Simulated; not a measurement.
# Mo_C in C (Fd-3m), charge +1

One charge state (+1) of a substitutional impurity in C (Fd-3m), run in a cell of 128 host atoms with 1 C taken out and 1 Mo put in.

Main program and level: unnamed code; plane-wave PAW DFT, PBEsol; relaxation and single points of a defect supercell at fixed charge in a uniform background.

## (1) The structure

The cell holds 128 atoms: 127 C and 1 Mo. Cell: a = 10.052 Å, b = 10.052 Å, c = 10.052 Å, α = 60.0°, β = 60.0°, γ = 60.0°. It derives from C (space group Fd-3m). Nearest the centre at fractional (0.500, 0.500, 0.500): Mo85 at 0.00 Å, C86 at 1.54 Å, C54 at 1.54 Å, C78 at 1.54 Å, C84 at 1.54 Å, C53 at 2.51 Å, C55 at 2.51 Å, C83 at 2.51 Å. The cell carries charge +1.

Screening for the image-charge correction: ε∞ = 5.87, ε0 = 5.87, from a response run on this crystal (DFPT, PBEsol) at that run's own cell.

The cell's shortest repeat is 10.1 Å.

Spin is on, and the cell's moment is fixed at 1 μB.

## (2) Relaxation, PBEsol

Each atom starts 0.05 Å or so off its site in a random direction: a symmetric start keeps its symmetry, and would miss off-centre moves and Jahn–Teller distortions. Forces are taken at one point at (¼, ¼, ¼). The cell holds 1 electron fewer than the neutral one, with a uniform background that keeps it neutral on the whole. The electron count is odd, so at least one spin is unpaired; this run locks the moment at 1 μB.

qp1_M1.relax/input.yaml

```yaml
crystal:
  lattice:
    - [0.0, 7.10752372, 7.10752372]
    - [7.10752372, 0.0, 7.10752372]
    - [7.10752372, 7.10752372, 0.0]
  atoms:
    - { symbol: C, position: [0.0, 0.0, 0.0] }
    - { symbol: C, position: [0.0625, 0.0625, 0.0625] }
[... 19 atom lines left out ...]
    - { symbol: C, position: [0.0625, 0.5625, 0.5625] }
[... 1 atom line left out ...]
    - { symbol: C, position: [0.0625, 0.5625, 0.8125] }
[... 21 atom lines left out ...]
    - { symbol: C, position: [0.3125, 0.3125, 0.5625] }
    - { symbol: C, position: [0.25, 0.25, 0.75] }
    - { symbol: C, position: [0.3125, 0.3125, 0.8125] }
[... 3 atom lines left out ...]
    - { symbol: C, position: [0.3125, 0.5625, 0.3125] }
    - { symbol: C, position: [0.25, 0.5, 0.5] }
    - { symbol: C, position: [0.3125, 0.5625, 0.5625] }
    - { symbol: C, position: [0.25, 0.5, 0.75] }
    - { symbol: C, position: [0.3125, 0.5625, 0.8125] }
[... 2 atom lines left out ...]
    - { symbol: C, position: [0.25, 0.75, 0.25] }
    - { symbol: C, position: [0.3125, 0.8125, 0.3125] }
    - { symbol: C, position: [0.25, 0.75, 0.5] }
    - { symbol: C, position: [0.3125, 0.8125, 0.5625] }
    - { symbol: C, position: [0.25, 0.75, 0.75] }
[... 6 atom lines left out ...]
    - { symbol: C, position: [0.5625, 0.0625, 0.5625] }
[... 1 atom line left out ...]
    - { symbol: C, position: [0.5625, 0.0625, 0.8125] }
[... 3 atom lines left out ...]
    - { symbol: C, position: [0.5625, 0.3125, 0.3125] }
    - { symbol: C, position: [0.5, 0.25, 0.5] }
    - { symbol: C, position: [0.5625, 0.3125, 0.5625] }
    - { symbol: C, position: [0.5, 0.25, 0.75] }
    - { symbol: C, position: [0.5625, 0.3125, 0.8125] }
[... 1 atom line left out ...]
    - { symbol: C, position: [0.5625, 0.5625, 0.0625] }
    - { symbol: C, position: [0.5, 0.5, 0.25] }
    - { symbol: C, position: [0.5625, 0.5625, 0.3125] }
    - { symbol: Mo, position: [0.5, 0.5, 0.5] }
    - { symbol: C, position: [0.5625, 0.5625, 0.5625] }
    - { symbol: C, position: [0.5, 0.5, 0.75] }
    - { symbol: C, position: [0.5625, 0.5625, 0.8125] }
[... 1 atom line left out ...]
    - { symbol: C, position: [0.5625, 0.8125, 0.0625] }
    - { symbol: C, position: [0.5, 0.75, 0.25] }
    - { symbol: C, position: [0.5625, 0.8125, 0.3125] }
    - { symbol: C, position: [0.5, 0.75, 0.5] }
    - { symbol: C, position: [0.5625, 0.8125, 0.5625] }
[... 7 atom lines left out ...]
    - { symbol: C, position: [0.8125, 0.0625, 0.5625] }
[... 4 atom lines left out ...]
    - { symbol: C, position: [0.75, 0.25, 0.25] }
    - { symbol: C, position: [0.8125, 0.3125, 0.3125] }
    - { symbol: C, position: [0.75, 0.25, 0.5] }
    - { symbol: C, position: [0.8125, 0.3125, 0.5625] }
    - { symbol: C, position: [0.75, 0.25, 0.75] }
[... 2 atom lines left out ...]
    - { symbol: C, position: [0.8125, 0.5625, 0.0625] }
    - { symbol: C, position: [0.75, 0.5, 0.25] }
    - { symbol: C, position: [0.8125, 0.5625, 0.3125] }
    - { symbol: C, position: [0.75, 0.5, 0.5] }
[... 5 atom lines left out ...]
    - { symbol: C, position: [0.75, 0.75, 0.25] }
[... 4 atom lines left out ...]
    - { symbol: C, position: [0.8125, 0.8125, 0.8125] }
  host:
    repeats: [4, 4, 4]
    atoms:
      - { symbol: C, position: [0.0, 0.0, 0.0] }
      - { symbol: C, position: [0.25, 0.25, 0.25] }
total_charge: 1
basis:
  ecutwfc: 420
  xc_grid: 2
hamiltonian:
  xc: pbesol
  pseudopotentials: { kind: paw, paw: { folder: soft_1 }, xc_functional: pbe }
kpoints:
  mp_grid: { grid: [1, 1, 1], shift: [0.25, 0.25, 0.25] }
magnetization:
  spin_polarized: true
  initial_magnetization: 1
  spin_locking: { lock_magnetization: hard }
scf:
  occupations: { method: fixed }
  max_iter: 100
output:
  forces: true
  charged_corrections:
    epsilon: 5.87
    static_epsilon: 5.87
    defect_position: [0.5, 0.5, 0.5]
relax:
  f_tol: 0.02
  max_steps: 80
  random_displacement: { amplitude: 0.05, seed: 6426 }
checkpoint:
  write: "../qp1_M1.relax.run"
  compress: false
  write_wavefunctions: true
  write_every: 100000
```

Command:

```sh
$ dft run input.yaml --threads 4 --pin off --max-ram 7536MiB --backend cpu --events-out ev --progress --plain --runs-dir out
```

Numbers of over 12 decimals in the logs are rounded to 6 here.

What it wrote:

```text
[... repeated set-up lines and file paths are left out, and long positions are rounded to six places ...]
Engine: dft, aarch64-unknown-linux-gnu
Pseudopotentials: kind: paw
Pseudopotential: C, paw, valence charge 4, recommended cutoff 420 eV (normal), soft_1/C.paw
Pseudopotential: Mo, paw, valence charge 14, recommended cutoff 420 eV (normal), soft_1/Mo.paw
Functional definition: PBEsol
  exchange = pbesol_x
  correlation = pbesol_c
Crystal: 128 atoms, lattice volume = 718.100 Å³
Basis set: ecut = 420 eV, 14163 PW (Γ), exchange–correlation on 144×144×144 points (8 copies of the dense FFT grid, shifted against one another)
Bands: 389, of which v1, the nominal top of the filled ones, is band 261 counted from 1 (260 counted from 0)
Symmetry: 1 space group operations
k-points: 1
Non-local potential: C, projectors of the file, l = 0: 2, l = 1: 2, l = 2: 1
Non-local potential: Mo, projectors of the file, l = 0: 3, l = 1: 2, l = 2: 2, l = 3: 1
PAW form: soft (Blöchl's): semilocal exchange-correlation on the pseudo side does not see the compensation charge
PAW frozen core: C, regenerated for the run's functional, and the local potential with it (the file was generated under x = pbe(κ = 0.804, μ = 0.219515), c = pbe(β = 0.066725))
PAW frozen core: Mo, regenerated for the run's functional, and the local potential with it (the file was generated under x = pbe(κ = 0.804, μ = 0.219515), c = pbe(β = 0.066725))
PAW one-centre angular grid: C, 110 points (default); XC on 64 Gauss nodes
PAW one-centre angular grid: Mo, 590 points (default); XC on 64 Gauss nodes
Initial density: superposition of atomic densities (chi_scale 0.1, normalization cell, long waves kept (reshape's long-wave potential 0.16 eV rms))
Starting moments: Σ|m| = 1 μB on 128 of 128 sites
Initial wavefunctions: pseudopotential atomic-orbital guess
Functional: x = pbesol(κ = 0.804, μ = 0.123457), c = pbesol(β = 0.046)
SCF iter   1: F=—  HF=-36245.155951 eV  |F-HF|=—  |Δ(HF+E_count)|=         —  Δρ=7.32e-2 (↑7.32e-2 ↓7.26e-2)  dr2=1.51e2  dr2_m=7.82e-3  M=1.000 μB ∫|m|=1.001 μB  β_m=0.30  ethr=3.10e-3  ⟨swp⟩=5.0  Hψ=2628  notcnv=0  defer=246
preconditioner: auto → Resta (q_TF=auto, 2.586 Å⁻¹)  ε∞=4.4  [insulator: Δε(μ)=0.171 eV  Ē_g=17.100 eV  n_scr=180 (ndim 8)  ℏωp=31.4 eV  f_vac=0.000  ε∞_Penn≈4.4]
spin=Collinear: Resta preconditioning applied to the charge; magnetization (m = ρ↑ − ρ↓) channel mixes plain (no charge-response kernel on spin).
SCF iter   2: F=—  HF=-36223.093819 eV  |F-HF|=—  |Δ(HF+E_count)|=    2.21e1  Δρ=5.35e-2 (↑5.26e-2 ↓5.35e-2)  dr2=5.67e1  dr2_m=1.52e-1  M=1.000 μB ∫|m|=1.017 μB  β_m=0.52  ethr=3.10e-3  ⟨swp⟩=3.0  Hψ=1322  notcnv=0  defer=253
SCF iter   3: F=—  HF=-36205.680008 eV  |F-HF|=—  |Δ(HF+E_count)|=    1.74e1  Δρ=2.51e-2 (↑2.51e-2 ↓2.42e-2)  dr2=2.70e1  dr2_m=1.34e-2  M=1.000 μB ∫|m|=1.110 μB  β_m=0.57  ethr=3.10e-3  ⟨swp⟩=2.5  Hψ=1195  notcnv=0  defer=252
SCF iter   4: F=—  HF=-36201.189834 eV  |F-HF|=—  |Δ(HF+E_count)|=    4.49e0  Δρ=4.88e-3 (↑4.87e-3 ↓4.88e-3)  dr2=5.32e-1  dr2_m=1.20e-2  M=1.000 μB ∫|m|=1.144 μB  β_m=0.60  ethr=3.10e-3  ⟨swp⟩=3.5  Hψ=1334  notcnv=0  defer=243
SCF iter   5: F=—  HF=-36201.204716 eV  |F-HF|=—  |Δ(HF+E_count)|=   1.49e-2  Δρ=2.51e-3 (↑2.51e-3 ↓2.28e-3)  dr2=1.27e-1  dr2_m=4.63e-3  M=1.000 μB ∫|m|=1.125 μB  β_m=0.79  ethr=1.02e-4  ⟨swp⟩=2.5  Hψ=1191  notcnv=0  defer=253
SCF iter   6: F=—  HF=-36201.224683 eV  |F-HF|=—  |Δ(HF+E_count)|=   2.00e-2  Δρ=5.94e-4 (↑5.94e-4 ↓5.54e-4)  dr2=1.35e-2  dr2_m=1.54e-4  M=1.000 μB ∫|m|=1.110 μB  β_m=0.77  ethr=2.44e-5  ⟨swp⟩=3.0  Hψ=1067  notcnv=0  defer=253
SCF iter   7: F=—  HF=-36201.226818 eV  |F-HF|=—  |Δ(HF+E_count)|=   2.13e-3  Δρ=2.93e-3 (↑2.93e-3 ↓2.00e-4)  dr2=3.92e-2  dr2_m=1.45e-2  M=1.000 μB ∫|m|=1.111 μB  β_m=0.88  ethr=2.59e-6  ⟨swp⟩=2.5  Hψ=783  notcnv=0  defer=253  recentre
SCF iter   8: F=—  HF=-36201.225987 eV  |F-HF|=—  |Δ(HF+E_count)|=   8.31e-4  Δρ=1.86e-3 (↑1.86e-3 ↓2.16e-4)  dr2=1.71e-2  dr2_m=5.98e-3  M=1.000 μB ∫|m|=1.109 μB  β_m=0.94  ethr=2.59e-6  ⟨swp⟩=2.0  Hψ=801  notcnv=0  defer=253
SCF iter   9: F=—  HF=-36201.226258 eV  |F-HF|=—  |Δ(HF+E_count)|=   2.71e-4  Δρ=1.99e-3 (↑1.99e-3 ↓1.59e-4)  dr2=1.95e-2  dr2_m=6.47e-3  M=1.000 μB ∫|m|=1.109 μB  β_m=0.93  ethr=2.59e-6  ⟨swp⟩=1.5  Hψ=800  notcnv=0  defer=244
SCF iter  10: F=—  HF=-36201.225377 eV  |F-HF|=—  |Δ(HF+E_count)|=   8.81e-4  Δρ=4.53e-4 (↑4.53e-4 ↓1.05e-4)  dr2=1.26e-3  dr2_m=3.58e-4  M=1.000 μB ∫|m|=1.108 μB  β_m=0.84  ethr=2.59e-6  ⟨swp⟩=2.5  Hψ=803  notcnv=0  defer=242
SCF iter  11: F=—  HF=-36201.224576 eV  |F-HF|=—  |Δ(HF+E_count)|=   8.01e-4  Δρ=2.26e-4 (↑2.26e-4 ↓2.62e-5)  dr2=2.40e-4  dr2_m=8.85e-5  M=1.000 μB ∫|m|=1.108 μB  β_m=0.79  ethr=2.42e-7  ⟨swp⟩=2.0  Hψ=1300  notcnv=0  defer=246
SCF iter  12: F=—  HF=-36201.224567 eV  |F-HF|=—  |Δ(HF+E_count)|=   8.74e-6  Δρ=9.35e-5 (↑9.35e-5 ↓8.97e-6)  dr2=3.78e-5  dr2_m=1.53e-5  M=1.000 μB ∫|m|=1.108 μB  β_m=0.88  ethr=4.60e-8  ⟨swp⟩=2.0  Hψ=1054  notcnv=0  defer=246
SCF iter  13: F=—  HF=-36201.224567 eV  |F-HF|=—  |Δ(HF+E_count)|=   4.86e-7  Δρ=4.58e-5 (↑4.58e-5 ↓2.07e-6)  dr2=9.55e-6  dr2_m=3.56e-6  M=1.000 μB ∫|m|=1.108 μB  β_m=0.94  ethr=1.92e-9  ⟨swp⟩=4.0  Hψ=1871  notcnv=0
SCF iter  14: F=—  HF=-36201.224567 eV  |F-HF|=—  |Δ(HF+E_count)|=   2.92e-7  Δρ=1.39e-5 (↑1.39e-5 ↓9.02e-7)  dr2=9.03e-7  dr2_m=3.21e-7  M=1.000 μB ∫|m|=1.108 μB  β_m=0.97  ethr=1.83e-9  ⟨swp⟩=3.0  Hψ=1825  notcnv=0
SCF iter  15: F=-36201.224566 eV  HF=-36201.224566 eV  |F-HF|=1.11e-8  |Δ(HF+E_count)|=   4.04e-8  Δρ=1.98e-6 (↑1.98e-6 ↓3.56e-7)  dr2=2.18e-8  dr2_m=6.52e-9  M=1.000 μB ∫|m|=1.108 μB  ethr=1.73e-10  ⟨swp⟩=2.5  Hψ=1546  notcnv=0
SCF 1 converged in 15 iterations: F = -36201.224566 eV  dr2 = 2.18e-8
  greatest PAW one-centre occupation: 1.015 electrons in one spin orbital (limit 2), on the Mo atom at site 84 (counted from 0), in its partial waves of l = 1
relax step   1: F+E_penalty+E_count = -36201.22456647 eV  Δ(F+E_penalty+E_count) = +0.000e0 eV  max|allowed force component| = 1.984e1 eV/Å  Δτ_max = 0.0000 Å  (15 SCF iters, dr2 threshold 1.00e-5 eV, accepted)
[... the SCF cycles and remarks between the steps are left out from here to the last step ...]
relax step   2: F+E_penalty+E_count = -36218.96096587 eV  Δ(F+E_penalty+E_count) = -1.774e1 eV  max|allowed force component| = 6.972e0 eV/Å  Δτ_max = 0.1960 Å  (9 SCF iters, dr2 threshold 1.00e-4 eV, accepted)
relax step   3: F+E_penalty+E_count = -36222.48110647 eV  Δ(F+E_penalty+E_count) = -3.520e0 eV  max|allowed force component| = 2.274e0 eV/Å  Δτ_max = 0.2000 Å  (6 SCF iters, dr2 threshold 1.00e-4 eV, accepted)
[...]
relax step  33: F+E_penalty+E_count = -36222.94880796 eV  Δ(F+E_penalty+E_count) = -2.842e-5 eV  max|allowed force component| = 2.722e-2 eV/Å  Δτ_max = 0.0014 Å  (5 SCF iters, dr2 threshold 6.80e-7 eV, accepted)
relax step  34: F+E_penalty+E_count = -36222.80221745 eV  Δ(F+E_penalty+E_count) = +1.466e-1 eV  max|allowed force component| = 1.720e0 eV/Å  Δτ_max = 0.1031 Å  (8 SCF iters, dr2 threshold 7.41e-7 eV, rejected (line search))
relax step  35: F+E_penalty+E_count = -36222.94885979 eV  Δ(F+E_penalty+E_count) = -5.184e-5 eV  max|allowed force component| = 1.840e-2 eV/Å  Δτ_max = 0.0008 Å  (10 SCF iters, accepted)
relax step  36: F+E_penalty+E_count = -36222.94903689 eV  Δ(F+E_penalty+E_count) = -1.771e-4 eV  max|allowed force component| = 3.570e-2 eV/Å  Δτ_max = 0.0038 Å  (7 SCF iters, accepted)
relax step  37: F+E_penalty+E_count = -36222.94938902 eV  Δ(F+E_penalty+E_count) = -3.521e-4 eV  max|allowed force component| = 5.962e-2 eV/Å  Δτ_max = 0.0090 Å  (7 SCF iters, dr2 threshold 5.82e-7 eV, accepted)
relax step  38: F+E_penalty+E_count = -36222.91974033 eV  Δ(F+E_penalty+E_count) = +2.965e-2 eV  max|allowed force component| = 6.585e-1 eV/Å  Δτ_max = 0.0485 Å  (7 SCF iters, dr2 threshold 3.55e-6 eV, rejected (line search))
relax step  39: F+E_penalty+E_count = -36222.94952707 eV  Δ(F+E_penalty+E_count) = -1.380e-4 eV  max|allowed force component| = 3.675e-2 eV/Å  Δτ_max = 0.0014 Å  (9 SCF iters, accepted)
relax step  40: F+E_penalty+E_count = -36222.94966513 eV  Δ(F+E_penalty+E_count) = -1.381e-4 eV  max|allowed force component| = 1.789e-2 eV/Å  Δτ_max = 0.0025 Å  (6 SCF iters, dr2 threshold 5.13e-7 eV, accepted)
relax step  41: F+E_penalty+E_count = -36222.94966516 eV  Δ(F+E_penalty+E_count) = -3.028e-8 eV  max|allowed force component| = 1.780e-2 eV/Å  Δτ_max = 0.0000 Å  (3 SCF iters, accepted)
relax step  42: F+E_penalty+E_count = -36222.94980038 eV  Δ(F+E_penalty+E_count) = -1.352e-4 eV  max|allowed force component| = 4.663e-2 eV/Å  Δτ_max = 0.0050 Å  (7 SCF iters, accepted)
relax step  43: F+E_penalty+E_count = -36222.94988182 eV  Δ(F+E_penalty+E_count) = -8.143e-5 eV  max|allowed force component| = 3.997e-2 eV/Å  Δτ_max = 0.0026 Å  (6 SCF iters, dr2 threshold 2.15e-6 eV, accepted)
relax step  44: F+E_penalty+E_count = -36222.94995134 eV  Δ(F+E_penalty+E_count) = -6.952e-5 eV  max|allowed force component| = 1.724e-2 eV/Å  Δτ_max = 0.0018 Å  (6 SCF iters, dr2 threshold 1.17e-6 eV, accepted)
iter 1 solved again at ethr=4.50e-12 eV; its pass at ethr=3.10e-3 eV (dr2=2.35e-8 eV) is discarded
SCF iter   1: F=—  HF=-36222.949951 eV  |F-HF|=—  |Δ(HF+E_count)|=         —  Δρ=8.66e-7 (↑8.66e-7 ↓8.43e-7)  dr2=2.31e-8  dr2_m=4.09e-10  M=1.000 μB ∫|m|=1.120 μB  β_m=0.30  ethr=4.50e-12  ⟨swp⟩=1.0  Hψ=1740  notcnv=0  defer=248
SCF iter   2: F=-36222.949951 eV  HF=-36222.949951 eV  |F-HF|=2.78e-9  |Δ(HF+E_count)|=   3.67e-9  Δρ=5.10e-7 (↑5.10e-7 ↓4.67e-7)  dr2=4.62e-9  dr2_m=2.61e-10  M=1.000 μB ∫|m|=1.120 μB  ethr=4.43e-12  ⟨swp⟩=3.0  Hψ=1309  notcnv=0
SCF 45 converged in 2 iterations: F = -36222.949951 eV  dr2 = 4.62e-9
relax step  45: F+E_penalty+E_count = -36222.94995135 eV  Δ(F+E_penalty+E_count) = -1.211e-8 eV  max|allowed force component| = 1.722e-2 eV/Å  Δτ_max = 0.0000 Å  (2 SCF iters, accepted)
NSCF: frozen V_eff on 1 k-points
the band table was solved once a step of the walk had ended and its energy, with any forces and stress, was formed, with the checks that follow a solve (3572 applications of the Hamiltonian). They found nothing against the state; [...]
SCF converged after 2 iterations
Magnetization: 1.0000 μB (261.0000 up, 260.0000 down)
Absolute magnetization: 1.1217 μB (∫|ρ↑−ρ↓|, with the PAW one-centre terms)
Spin contamination: 0.0032 ħ² per cell (⟨S²⟩ above its minimum at these occupations)
Per-site moments (μB) at R_I (Å): [(3.8894915933926244e-7, 0.634007), (-3.200237921365312e-5, 0.633822), (5.982041785904801e-5, 0.633050), [... 125 left out ...]
Free energy (F): -36222.949951 eV
Harris-Foulkes:  -36222.949951 eV  (|F-HF|=2.78e-9)
Internal energy: -36222.949951 eV  (E = F + TS)
E sigma→0 (E₀):  -36222.949951 eV
Fermi energy:    14.675616 (↑ 14.675616, ↓ 13.656682) eV
--- Per-component energies (eV) ---
  E_band       = 2281.373657
  E_kinetic    = 11900.795210
  E_local      = -7998.201642  (includes V_loc(G=0)·N_el)
  E_nonlocal   = 3076.935038
  E_hartree    = 2077.849291
  E_xc         = -6206.216094
  E_vxc        = -7691.415555  (∫ρ·V_xc dr)
  E_paw        = -15363.474950  (= ΣΔE_a)
  E_vpaw       = -1162.441655  (= ΣTr[D̂ρ^β])
  E_aug_tail   = 0.002654  (compensation charges beyond the density's cutoff)
  E_ewald      = -23713.528520
  E_core_change = 2.889062  (= ΣΔE_core)
  E_smearing   = -0.000000  (= −TS)
  E_closure    = -0.000000  (closes the sum)
  E_deformation_potential = 22.264215  (in the stress; not in F)
  Σ components = -36222.949951   (vs F -36222.949951, Δ=0.00e0)
--- Forces (eV/Å), atoms counted from 1 ---
  atom   1  C     -0.00097881     0.00060755     0.00011601
  atom   2  C     -0.00064075     0.00012448     0.00095334
  [... 50 atoms left out ...]
  atom  53  C      0.00367570    -0.00522590     0.00010061
  atom  54  C      0.00240356    -0.00749624    -0.00285319
  atom  55  C      0.00365487    -0.00097071     0.00313758
  [... 5 atoms left out ...]
  atom  61  C      0.00378471     0.00289017     0.00060657
  [... 16 atoms left out ...]
  atom  78  C     -0.00353021     0.01722386    -0.00147197
  atom  79  C      0.00054251     0.00124634    -0.00216364
  [... 4 atoms left out ...]
  atom  84  C      0.00915754     0.00788014    -0.00086625
  atom  85  Mo    -0.00325794    -0.00011230    -0.00655883
  atom  86  C     -0.00297105    -0.00464500     0.00096713
  atom  87  C     -0.00027214    -0.00003549     0.00223576
  [... 41 atoms left out ...]
  max |Σ_I F_I| component: 6.36e-5 eV/Å
--- Charged-cell corrections in eV (Makov–Payne, q = +1.000 e, ε = 5.870) ---
  F (periodic)     = -36222.949951  (uncorrected; the corrections below are reported, never added to it)
  E_corr1          = +0.395605  (monopole, q²α_M/2εL)
  F Makov-Payne    = -36222.554346  (F + E_corr1; no measured alignment; for a localised charge, not one spread in a band: unchecked)
  no potential alignment in this run, which stands beside a crystal: run the host's input off dft write-host-input, and read the two finished runs by dft place-levels (neither reads a slab, a wire or a sheet, whose cell leaves a vacuum)
--- Band table (eV) ---
  k-point 0 ↑: bands = ["-46.5805", "-21.3781", "-21.2346", "-21.0208", [... 381 left out ...] "24.7515", "24.7608", "24.8224", "24.8238"]
  k-point 0 ↓: bands = ["-46.0949", "-21.1556", "-20.5629", "-20.3477", [... 381 left out ...] "24.7559", "24.7699", "24.8260", "24.8276"]
--- Relaxed structure (45 steps of the walk, 39 accepted, 0 SCFs on fresh bases) ---
  F+E_penalty+E_count = -36222.94995135 eV   max|allowed force component| = 1.722e-2 eV/Å
  atoms:
    - { symbol: C, position: [0.000239, 0.000107, 0.000200] }
    - { symbol: C, position: [0.062822, 0.062492, 0.062765] }
    [... 50 atoms left out ...]
    - { symbol: C, position: [0.244613, 0.500654, 0.502673] }
    - { symbol: C, position: [0.268563, 0.583079, 0.582629] }
    - { symbol: C, position: [0.241878, 0.501469, 0.758695] }
    [... 5 atoms left out ...]
    - { symbol: C, position: [0.241380, 0.758895, 0.501484] }
    [... 16 atoms left out ...]
    - { symbol: C, position: [0.578684, 0.270692, 0.578650] }
    - { symbol: C, position: [0.501247, 0.242759, 0.756030] }
    [... 4 atoms left out ...]
    - { symbol: C, position: [0.582483, 0.582913, 0.268266] }
    - { symbol: Mo, position: [0.484242, 0.491166, 0.484210] }
    - { symbol: C, position: [0.566468, 0.568604, 0.566751] }
    - { symbol: C, position: [0.499545, 0.499867, 0.751555] }
    [... 41 atoms left out ...]
```

Wall time 20 min (4 threads of Arm Neoverse V2, shared host); peak memory 3.4 GiB.

[end of part 1 of 2]

[Logs are printed without paths, hosts, clocks, repeated set-up lines and the standing remarks that a program may print on its own settings, such as how far it seeks lower states.]

[Hosts, paths, dates, database ids (printed as entryN), source tags and the programs' standing remarks are cut or masked in the printed files.]

[A defect's name tells the site on which it was built; relaxed atoms can leave that site.]

[For some hosts the program warned that the k-mesh of the response run may be too coarse for force constants and the static dielectric constant; such warnings are not shown here.]
